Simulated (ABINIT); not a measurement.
## Zero-point renormalisation of the gap of NaH by perturbation theory

How far do phonons shift the band edges of NaH, and how fast does the sum over wavevectors converge?

Calculated with ABINIT 10.8.3; DFT PBEsol, scalar-relativistic, plane waves, PseudoDojo norm-conserving pseudopotentials.

## Step 1: Starting point

It takes space group Fm-3m (No. 225, cubic). The conventional cell has a = 4.880 Å, b = 4.880 Å, c = 4.880 Å, α = 90.00°, β = 90.00°, γ = 90.00°. Na has 6 H at 2.44 Å nearest. Nearest to H lie 6 Na at 2.44 Å. Farther neighbours are not listed.

Structure file:

```cif
data_structure
_symmetry_space_group_name_H-M 'P 1'
_symmetry_Int_Tables_number 1
_cell_length_a 3.4507
_cell_length_b 3.4507
_cell_length_c 3.4507
_cell_angle_alpha 60.000
_cell_angle_beta 60.000
_cell_angle_gamma 60.000
_cell_volume 29.05
loop_
_atom_site_label
_atom_site_type_symbol
_atom_site_fract_x
_atom_site_fract_y
_atom_site_fract_z
_atom_site_occupancy
Na1 Na 0.00000 0.00000 0.00000 1
H2 H 0.50000 0.50000 0.50000 1
```

## Step 2: Relaxing the structure

Band edges move by tens of meV for each per cent of volume, so cell and ions are relaxed before anything is read from the bands.

Input file relax.abi:

```
# relaxation
ionmov 2
optcell 2
ecutsm 0.5
dilatmx 1.08
ntime 40
tolmxf 2.0d-06
tolvrs 1.0d-14
prtwf 0
prtden 0
chksymtnons 0

# basis, mesh and filling
ecut 44.0
ngkpt 6 6 6
nshiftk 1
shiftk 0.0 0.0 0.0
istwfk *1
occopt 1
nband 5
nstep 100
diemac 9.0
prtebands 0
prtgsr 0

# cell and atoms
acell 6.520842208 6.520842208 6.520842208
rprim 
    -0.7071067812 0.0 0.7071067812
    0.0 0.7071067812 0.7071067812
    -0.7071067812 0.7071067812 0.0
ntypat 2
znucl 11 1
natom 2
typat 1 2
xred 
    0.0 0.0 0.0
    0.5 0.5 0.5
pp_dirpath "./pseudo"
pseudos "Na.upf, H.upf"
```

Run with:

```
$ OMP_NUM_THREADS=1 mpirun -n 4 abinit relax.abi > relax.log
```

Numbers of over 12 decimals in the logs are rounded to 6 here.

The log of the run:

```text
- input  file    -> relax.abi
- output file    -> relax.abo
- root for input  files -> relaxi
- root for output files -> relaxo

 Symmetries : space group Fm -3 m (#225); Bravais cF (face-center cubic)
================================================================================
 Values of the parameters that define the memory need of the present run
     intxc =       0    ionmov =       2      iscf =       7    lmnmax =       4
[...]
0.01389    0.11111    0.11111    0.05556
           xangst      0.0000000000E+00  0.0000000000E+00  0.0000000000E+00
[...]
xcart      0.0000000000E+00  0.0000000000E+00  0.0000000000E+00
                      -4.5295467145E+00  4.5295467145E+00  4.5295467145E+00
             xred      0.0000000000E+00  0.0000000000E+00  0.0000000000E+00
                       5.0000000000E-01  5.0000000000E-01  5.0000000000E-01
            znucl       11.00000    1.00000

================================================================================
[key lines of the parts left out:]
pressure_GPa:  -1.3771E-05
Total energy (etotal) [Ha]= -4.62215883853537E+01
```

It took 31 s on 4 MPI ranks of Intel Xeon at 2.70GHz, shared host; peak memory 0.1 GiB.

Step by step:

| step | energy less that of the first step (eV) | largest force (eV/Å) | volume (Å³) |
| --- | --- | --- | --- |
| 1 | 0.0000 | 0.0000 | 29.05 |
| 2 | -0.0007 | 0.0000 | 28.95 |
| 3 | -0.0057 | 0.0000 | 27.46 |
| 4 | -0.0057 | 0.0000 | 27.55 |
| 5 | -0.0057 | 0.0000 | 27.54 |

```csv
"conventional cell, symmetrised",before,after,change
a (Å),4.880,4.794,-1.8 %
b (Å),4.880,4.794,-1.8 %
c (Å),4.880,4.794,-1.8 %
volume (Å³/atom),14.53,13.77,-5.2 %
```

Final coordinates:

```
Na H
1.0
    -2.39693    0.00000    2.39693
     0.00000    2.39693    2.39693
    -2.39693    2.39693    0.00000
Na H
1 1
Direct
  0.00000 0.00000 0.00000
  0.50000 0.50000 0.50000
```

This step gave:

```
free energy     : -1257.7535 eV
volume per atom : 13.77 Å³
pressure        : -1.38e-5 GPa
```

The cell shrank by 5.2 % in volume.

## Step 3: Ground state

The ground state, with its potential written out for the Sternheimer part of the self-energy.

Input file gs.abi:

```
# ground state
tolvrs 1.0d-16
prtden 1
prtwf 1

# basis, mesh and filling
ecut 44.0
ngkpt 8 8 8
nshiftk 1
shiftk 0.0 0.0 0.0
istwfk *1
occopt 1
nband 5
nstep 100
diemac 9.0
prtebands 0
prtgsr 0

# cell and atoms
acell 6.405746395 6.405746395 6.405746395
rprim 
    -0.7071067812 0.0 0.7071067812
    0.0 0.7071067812 0.7071067812
    -0.7071067812 0.7071067812 0.0
ntypat 2
znucl 11 1
natom 2
typat 1 2
xred 
    0.0 0.0 0.0
    0.5 0.5 0.5
pp_dirpath "./pseudo"
pseudos "Na.upf, H.upf"

prtpot 1
```

Run with:

```
$ OMP_NUM_THREADS=1 mpirun -n 4 abinit gs.abi > gs.log
```

The log of the run:

```text
- input  file    -> gs.abi
- output file    -> gs.abo
- root for input  files -> gsi
- root for output files -> gso

 Symmetries : space group Fm -3 m (#225); Bravais cF (face-center cubic)
================================================================================
 Values of the parameters that define the memory need of the present run
     intxc =       0    ionmov =       0      iscf =       7    lmnmax =       4
     lnmax =       4     mgfft =      40  mpssoang =       2    mqgrid =    3001
[...]
0.04688    0.09375    0.04688    0.02344    0.01172
           xangst      0.0000000000E+00  0.0000000000E+00  0.0000000000E+00
[...]
xcart      0.0000000000E+00  0.0000000000E+00  0.0000000000E+00
                      -4.5295467146E+00  4.5295467146E+00  4.5295467146E+00
             xred      0.0000000000E+00  0.0000000000E+00  0.0000000000E+00
                       5.0000000000E-01  5.0000000000E-01  5.0000000000E-01
            znucl       11.00000    1.00000

================================================================================
[key lines of the parts left out:]
pressure_GPa:  -1.9309E-03
```

It took 10 s on 4 MPI ranks; peak memory 0.09 GiB; 39 s of CPU time.

Numbers from this step:

```yaml
free_energy: -1257.7536 eV
pressure: -0.001931 GPa
```

The run ends at a pressure of 0.00 GPa.

## Step 4: Linear response on the coarse mesh

Phonons and first-order potentials on the 4×4×4 mesh, with the field response for the long-range dipole terms.

Input file dfpt.abi:

```
ndtset 9

# common to the responses
getwfk_filepath "gso_WFK"
nqpt 1
kptopt 3
rfphon 1
rfatpol 1 2
rfdir 1 1 1
tolvrs 1.0d-08
prtpot 1
prtwf 0
prepgkk 0

# d/dk
qpt1 0.0 0.0 0.0
kptopt1 2
rfphon1 0
rfelfd1 2
iscf1 -3
tolvrs1 0.0
tolwfr1 1.0d-18
prtwf1 1
prtpot1 0

# zone centre: displacements and field
qpt2 0.0 0.0 0.0
kptopt2 2
rfelfd2 3
getddk2 1

# the other wavevectors
qpt3 0.25 0.0 0.0
qpt4 0.5 0.0 0.0
qpt5 0.25 0.25 0.0
qpt6 0.5 0.25 0.0
qpt7 -0.25 0.25 0.0
qpt8 0.5 0.5 0.0
qpt9 -0.25 0.5 0.25
getwfq_filepath3 "gso_WFK"
getwfq_filepath4 "gso_WFK"
getwfq_filepath5 "gso_WFK"
getwfq_filepath6 "gso_WFK"
getwfq_filepath7 "gso_WFK"
getwfq_filepath8 "gso_WFK"
getwfq_filepath9 "gso_WFK"

# basis, mesh and filling
ecut 44.0
ngkpt 8 8 8
nshiftk 1
shiftk 0.0 0.0 0.0
istwfk *1
occopt 1
nband 5
nstep 100
diemac 9.0
prtebands 0
prtgsr 0

# cell and atoms
acell 6.405746395 6.405746395 6.405746395
rprim 
    -0.7071067812 0.0 0.7071067812
    0.0 0.7071067812 0.7071067812
    -0.7071067812 0.7071067812 0.0
ntypat 2
znucl 11 1
natom 2
typat 1 2
xred 
    0.0 0.0 0.0
    0.5 0.5 0.5
pp_dirpath "./pseudo"
pseudos "Na.upf, H.upf"
```

Run with:

```
$ OMP_NUM_THREADS=1 mpirun -n 4 abinit dfpt.abi > dfpt.log
```

The log of the run:

```text
- input  file    -> dfpt.abi
- output file    -> dfpt.abo
- root for input  files -> dfpti
- root for output files -> dfpto

 DATASET    1 : space group Fm -3 m (#225); Bravais cF (face-center cubic)
================================================================================
 Values of the parameters that define the memory need for DATASET  1 (RF).
     intxc =       0      iscf =      -3    lmnmax =       4     lnmax =       4
     mgfft =      40  mpssoang =       2    mqgrid =    3001     natom =       2
[...]
[...]
                       outvars : Printing only first  50 k-points.
           xangst      0.0000000000E+00  0.0000000000E+00  0.0000000000E+00
[...]
xcart      0.0000000000E+00  0.0000000000E+00  0.0000000000E+00
                      -4.5295467146E+00  4.5295467146E+00  4.5295467146E+00
             xred      0.0000000000E+00  0.0000000000E+00  0.0000000000E+00
                       5.0000000000E-01  5.0000000000E-01  5.0000000000E-01
            znucl       11.00000    1.00000

================================================================================
```

It took 29 min on 4 MPI ranks; peak memory 0.19 GiB; 1.9 h of CPU time.

ε∞:

```
3.26 0.00 0.00
0.00 3.26 0.00
0.00 0.00 3.26
```

The ε∞ is isotropic, 3.26.

## Step 5: Bands for the sum, n bands 19

The sum over wavevectors needs wavefunctions at k + q, with a few empty bands.

Input file nscf4_15.abi:

```
# bands on the mesh of the sum
iscf -2
getden_filepath "gso_DEN"
tolwfr 1.0d-16
nbdbuf 4
prtwf 1

# basis, mesh and filling
ecut 44.0
ngkpt 4 4 4
nshiftk 1
shiftk 0.0 0.0 0.0
istwfk *1
occopt 1
nband 19
nstep 100
diemac 9.0
prtebands 0
prtgsr 0

# cell and atoms
acell 6.405746395 6.405746395 6.405746395
rprim 
    -0.7071067812 0.0 0.7071067812
    0.0 0.7071067812 0.7071067812
    -0.7071067812 0.7071067812 0.0
ntypat 2
znucl 11 1
natom 2
typat 1 2
xred 
    0.0 0.0 0.0
    0.5 0.5 0.5
pp_dirpath "./pseudo"
pseudos "Na.upf, H.upf"
```

Run with:

```
$ OMP_NUM_THREADS=1 mpirun -n 4 abinit nscf4_15.abi > nscf4_15.log
```

The log of the run:

```text
- input  file    -> nscf4_15.abi
- output file    -> nscf4_15.abo
- root for input  files -> nscf4_15i
- root for output files -> nscf4_15o

 Symmetries : space group Fm -3 m (#225); Bravais cF (face-center cubic)
================================================================================
 Values of the parameters that define the memory need of the present run
     intxc =       0    ionmov =       0      iscf =      -2    lmnmax =       4
     lnmax =       4     mgfft =      40  mpssoang =       2    mqgrid =    3001
[...]
typat      1  2
              wtk        0.01563    0.12500    0.06250    0.09375    0.37500    0.18750
                         0.04688    0.09375
           xangst      0.0000000000E+00  0.0000000000E+00  0.0000000000E+00
[...]
xcart      0.0000000000E+00  0.0000000000E+00  0.0000000000E+00
                      -4.5295467146E+00  4.5295467146E+00  4.5295467146E+00
             xred      0.0000000000E+00  0.0000000000E+00  0.0000000000E+00
                       5.0000000000E-01  5.0000000000E-01  5.0000000000E-01
            znucl       11.00000    1.00000

================================================================================
```

Run time: 5.1 s. Hardware: 4 MPI ranks; peak memory 0.08 GiB; 19 s of CPU time.

Numbers from this step:

```
gap on the mesh of this run : 3.607 eV
```

## Step 6: The electron–phonon self-energy, k-mesh 4×4×4, fine mesh 4×4×4

The Fan–Migdal and Debye–Waller terms at the band edges. High empty bands enter by the Sternheimer equation, and the divergence of polar coupling at the zone centre is integrated analytically.

Input file eph_q4.abi:

```
# electron-phonon self-energy
optdriver 7
eph_task 4
getddb_filepath "merged_DDB"
getdvdb_filepath "merged_DVDB"
getwfk_filepath "nscf4_15o_WFK"
getpot_filepath "gso_POT"
ddb_ngqpt 4 4 4
eph_ngqpt_fine 4 4 4
eph_stern 1
eph_intmeth 1
zcut 0.01 eV
tmesh 0.0 100.0 9
gw_qprange 0
symsigma 1
eph_frohl_ntheta 12
nfreqsp 241
freqspmax 2.4 eV
prtphdos 0
mixprec 1
boxcutmin 1.1
tolwfr 1.0d-14

# basis, mesh and filling
ecut 44.0
ngkpt 4 4 4
nshiftk 1
shiftk 0.0 0.0 0.0
istwfk *1
occopt 1
nband 15
nstep 100
diemac 9.0
prtebands 0
prtgsr 0

# cell and atoms
acell 6.405746395 6.405746395 6.405746395
rprim 
    -0.7071067812 0.0 0.7071067812
    0.0 0.7071067812 0.7071067812
    -0.7071067812 0.7071067812 0.0
ntypat 2
znucl 11 1
natom 2
typat 1 2
xred 
    0.0 0.0 0.0
    0.5 0.5 0.5
pp_dirpath "./pseudo"
pseudos "Na.upf, H.upf"
```

Input file mrgddb.in:

```
merged_DDB
merged
8
dfpto_DS2_DDB
dfpto_DS3_DDB
dfpto_DS4_DDB
dfpto_DS5_DDB
dfpto_DS6_DDB
dfpto_DS7_DDB
dfpto_DS8_DDB
dfpto_DS9_DDB
```

Input file mrgdv.in:

```
merged_DVDB
merged
28
dfpto_DS2_POT1
dfpto_DS2_POT4
dfpto_DS3_POT1
dfpto_DS3_POT2
dfpto_DS3_POT4
dfpto_DS3_POT5
dfpto_DS4_POT1
dfpto_DS4_POT2
dfpto_DS4_POT4
dfpto_DS4_POT5
dfpto_DS5_POT1
dfpto_DS5_POT4
dfpto_DS6_POT1
dfpto_DS6_POT2
dfpto_DS6_POT3
dfpto_DS6_POT4
dfpto_DS6_POT5
dfpto_DS6_POT6
dfpto_DS7_POT1
dfpto_DS7_POT3
dfpto_DS7_POT4
dfpto_DS7_POT6
dfpto_DS8_POT1
dfpto_DS8_POT4
dfpto_DS9_POT1
dfpto_DS9_POT2
dfpto_DS9_POT4
dfpto_DS9_POT5
```

Run with:

```
$ OMP_NUM_THREADS=1 mpirun -n 4 abinit eph_q4.abi > eph_q4.log
```

The log of the run:

```text
- input  file    -> eph_q4.abi
- output file    -> eph_q4.abo
- root for input  files -> eph_q4i
- root for output files -> eph_q4o

 Symmetries : space group Fm -3 m (#225); Bravais cF (face-center cubic)
================================================================================
 Values of the parameters that define the memory need of the present run
     intxc =       0    ionmov =       0      iscf =       7    lmnmax =       4
     lnmax =       4     mgfft =      24  mpssoang =       2    mqgrid =    3001
[...]
tolwfr      1.00000000E-14
            tmesh      0.00000000E+00  1.00000000E+02  9.00000000E+00
            typat      1  2
           xangst      0.0000000000E+00  0.0000000000E+00  0.0000000000E+00
[...]
xcart      0.0000000000E+00  0.0000000000E+00  0.0000000000E+00
                      -4.5295467146E+00  4.5295467146E+00  4.5295467146E+00
             xred      0.0000000000E+00  0.0000000000E+00  0.0000000000E+00
                       5.0000000000E-01  5.0000000000E-01  5.0000000000E-01
             zcut      3.67493222E-04 Hartree
            znucl       11.00000    1.00000

================================================================================
```

Elapsed: 7.1 s, on 4 MPI ranks; peak memory 0.09 GiB; 27 s of CPU time.

Bands 1 to 5 are filled; E_QP and Z are left blank where the level sits near a pole and the linearised equation fails. Self energy, by row:

```
T (K)     k1   k2    k3  band  E_KS (eV)  E_QP (eV)  E_QP - E_KS (eV)  Re Sigma(E_KS) (eV)  Im Sigma(E_KS) (eV)      Z  Fan-Migdal (eV)  Debye-Waller (eV)
    0  -0.25  0.5  0.25     5     -0.531          -                 -                0.474               -0.022      -           -2.027              2.501
    0  -0.25  0.5  0.25     6      5.336          -                 -               -1.307               -0.337      -           -3.084              1.776
    0  -0.25  0.5  0.25     7      5.336          -                 -               -1.307               -0.337      -           -3.084              1.776
  300  -0.25  0.5  0.25     5     -0.531          -                 -                0.493               -0.046      -           -3.019              3.513
  300  -0.25  0.5  0.25     6      5.336          -                 -               -1.281               -0.396      -           -7.059              5.778
  300  -0.25  0.5  0.25     7      5.336          -                 -               -1.281               -0.396      -           -7.059              5.778
  600  -0.25  0.5  0.25     5     -0.531          -                 -                0.553               -0.087      -           -4.979              5.532
  600  -0.25  0.5  0.25     6      5.336          -                 -               -1.362               -0.534      -           -12.65              11.28
  600  -0.25  0.5  0.25     7      5.336          -                 -               -1.362               -0.534      -           -12.65              11.28
    0    0.5    0     0     5     -1.444          -                 -                0.204               -0.012      -           -2.565              2.769
    0    0.5    0     0     6      3.077      2.724            -0.353               -0.379               -0.001  0.933           -0.192             -0.187
  300    0.5    0     0     5     -1.444          -                 -                0.172               -0.014      -           -5.144              5.315
  300    0.5    0     0     6      3.077      2.721            -0.356               -0.392               -0.001  0.909            0.062             -0.453
  600    0.5    0     0     5     -1.444          -                 -                0.117               -0.019      -           -9.202              9.319
  600    0.5    0     0     6      3.077      2.707             -0.37               -0.428               -0.002  0.863            0.413             -0.841
```

Non-adiabatic Allen-Heine-Cardona theory, fixed cell. Shift of the fundamental gap, on the mass shell against temperature:

| temperature (K) | shift of the fundamental gap, on the mass shell (meV) |
| --- | --- |
| 0 | -853 |
| 100 | -855 |
| 200 | -866 |
| 300 | -885 |
| 400 | -912 |
| 500 | -944 |
| 600 | -981 |
| 700 | -1020 |
| 800 | -1060 |

## Step 7: The electron–phonon self-energy, k-mesh 8×8×8, fine mesh 8×8×8

A denser mesh for the sum, with the potentials interpolated from the coarse one.

eph_q8.abi, as its differences from eph_q4.abi of step 6:

```diff
@@ -5,6 +5,6 @@
 getdvdb_filepath "merged_DVDB"
-getwfk_filepath "nscf4_15o_WFK"
+getwfk_filepath "nscf8_15o_WFK"
 getpot_filepath "gso_POT"
 ddb_ngqpt 4 4 4
-eph_ngqpt_fine 4 4 4
+eph_ngqpt_fine 8 8 8
 eph_stern 1
@@ -25,3 +25,3 @@
 ecut 44.0
-ngkpt 4 4 4
+ngkpt 8 8 8
 nshiftk 1
```

Run with:

```
$ OMP_NUM_THREADS=1 mpirun -n 4 abinit eph_q8.abi > eph_q8.log
```

The log of the run:

```text
- input  file    -> eph_q8.abi
- output file    -> eph_q8.abo
- root for input  files -> eph_q8i
- root for output files -> eph_q8o

 Symmetries : space group Fm -3 m (#225); Bravais cF (face-center cubic)
================================================================================
 Values of the parameters that define the memory need of the present run
     intxc =       0    ionmov =       0      iscf =       7    lmnmax =       4
     lnmax =       4     mgfft =      24  mpssoang =       2    mqgrid =    3001
[...]
tolwfr      1.00000000E-14
            tmesh      0.00000000E+00  1.00000000E+02  9.00000000E+00
            typat      1  2
           xangst      0.0000000000E+00  0.0000000000E+00  0.0000000000E+00
[...]
xcart      0.0000000000E+00  0.0000000000E+00  0.0000000000E+00
                      -4.5295467146E+00  4.5295467146E+00  4.5295467146E+00
             xred      0.0000000000E+00  0.0000000000E+00  0.0000000000E+00
                       5.0000000000E-01  5.0000000000E-01  5.0000000000E-01
             zcut      3.67493222E-04 Hartree
            znucl       11.00000    1.00000

================================================================================
```

Wall time 13 s (4 MPI ranks); peak memory 0.12 GiB; 49 s of CPU time.

Bands 1 to 5 are filled; E_QP and Z are left blank where the level sits near a pole and the linearised equation fails. Self energy, by row:

```csv
T (K),k1,k2,k3,band,E_KS (eV),E_QP (eV),E_QP - E_KS (eV),Re Sigma(E_KS) (eV),Im Sigma(E_KS) (eV),Z,Fan-Migdal (eV),Debye-Waller (eV)
0,-0.25,0.5,0.25,5,-0.531,-0.325,0.206,0.349,-0.008,0.591,-2.173,2.521
0,-0.25,0.5,0.25,6,5.336,-,-,-0.243,-0.052,-,-2.09,1.847
0,-0.25,0.5,0.25,7,5.336,-,-,-0.243,-0.052,-,-2.09,1.847
300,-0.25,0.5,0.25,5,-0.531,-,-,0.388,-0.016,-,-3.323,3.71
300,-0.25,0.5,0.25,6,5.336,-,-,-0.225,-0.06,-,-6.553,6.328
300,-0.25,0.5,0.25,7,5.336,-,-,-0.225,-0.06,-,-6.553,6.328
600,-0.25,0.5,0.25,5,-0.531,-,-,0.492,-0.051,-,-5.435,5.927
600,-0.25,0.5,0.25,6,5.336,-,-,-0.222,-0.081,-,-12.6,12.38
600,-0.25,0.5,0.25,7,5.336,-,-,-0.222,-0.081,-,-12.6,12.38
0,0.5,0,0,5,-1.444,-1.212,0.232,0.321,-0.12,0.722,-2.496,2.816
0,0.5,0,0,6,3.077,2.845,-0.232,-0.261,-0.001,0.887,-0.069,-0.192
300,0.5,0,0,5,-1.444,-,-,0.295,-0.131,-,-5.417,5.712
300,0.5,0,0,6,3.077,2.838,-0.239,-0.278,-0.002,0.857,0.214,-0.492
600,0.5,0,0,5,-1.444,-,-,0.293,-0.164,-,-9.817,10.11
600,0.5,0,0,6,3.077,2.816,-0.26,-0.328,-0.003,0.793,0.589,-0.918
```

Non-adiabatic Allen-Heine-Cardona theory, fixed cell. The shift of the fundamental gap, on the mass shell by temperature:

```
temperature (K)  shift of the fundamental gap, on the mass shell (meV)
              0                                                   -610
            100                                                   -615
            200                                                   -635
            300                                                   -666
            400                                                   -709
            500                                                   -761
            600                                                   -820
            700                                                   -883
            800                                                   -949
```

On the mass shell the zero-point shift moves by +243 meV from the mesh before.

[end of part 1 of 3]

[Launcher and loader lines and one remark on files are left out of these logs.]

[Logs are printed without paths, hosts, clocks, repeated set-up lines and the standing remarks that a program may print on its own settings, such as how far it seeks lower states.]

[Hosts, paths, dates, database ids (printed as entryN), source tags and the programs' standing remarks are cut or masked in the printed files.]
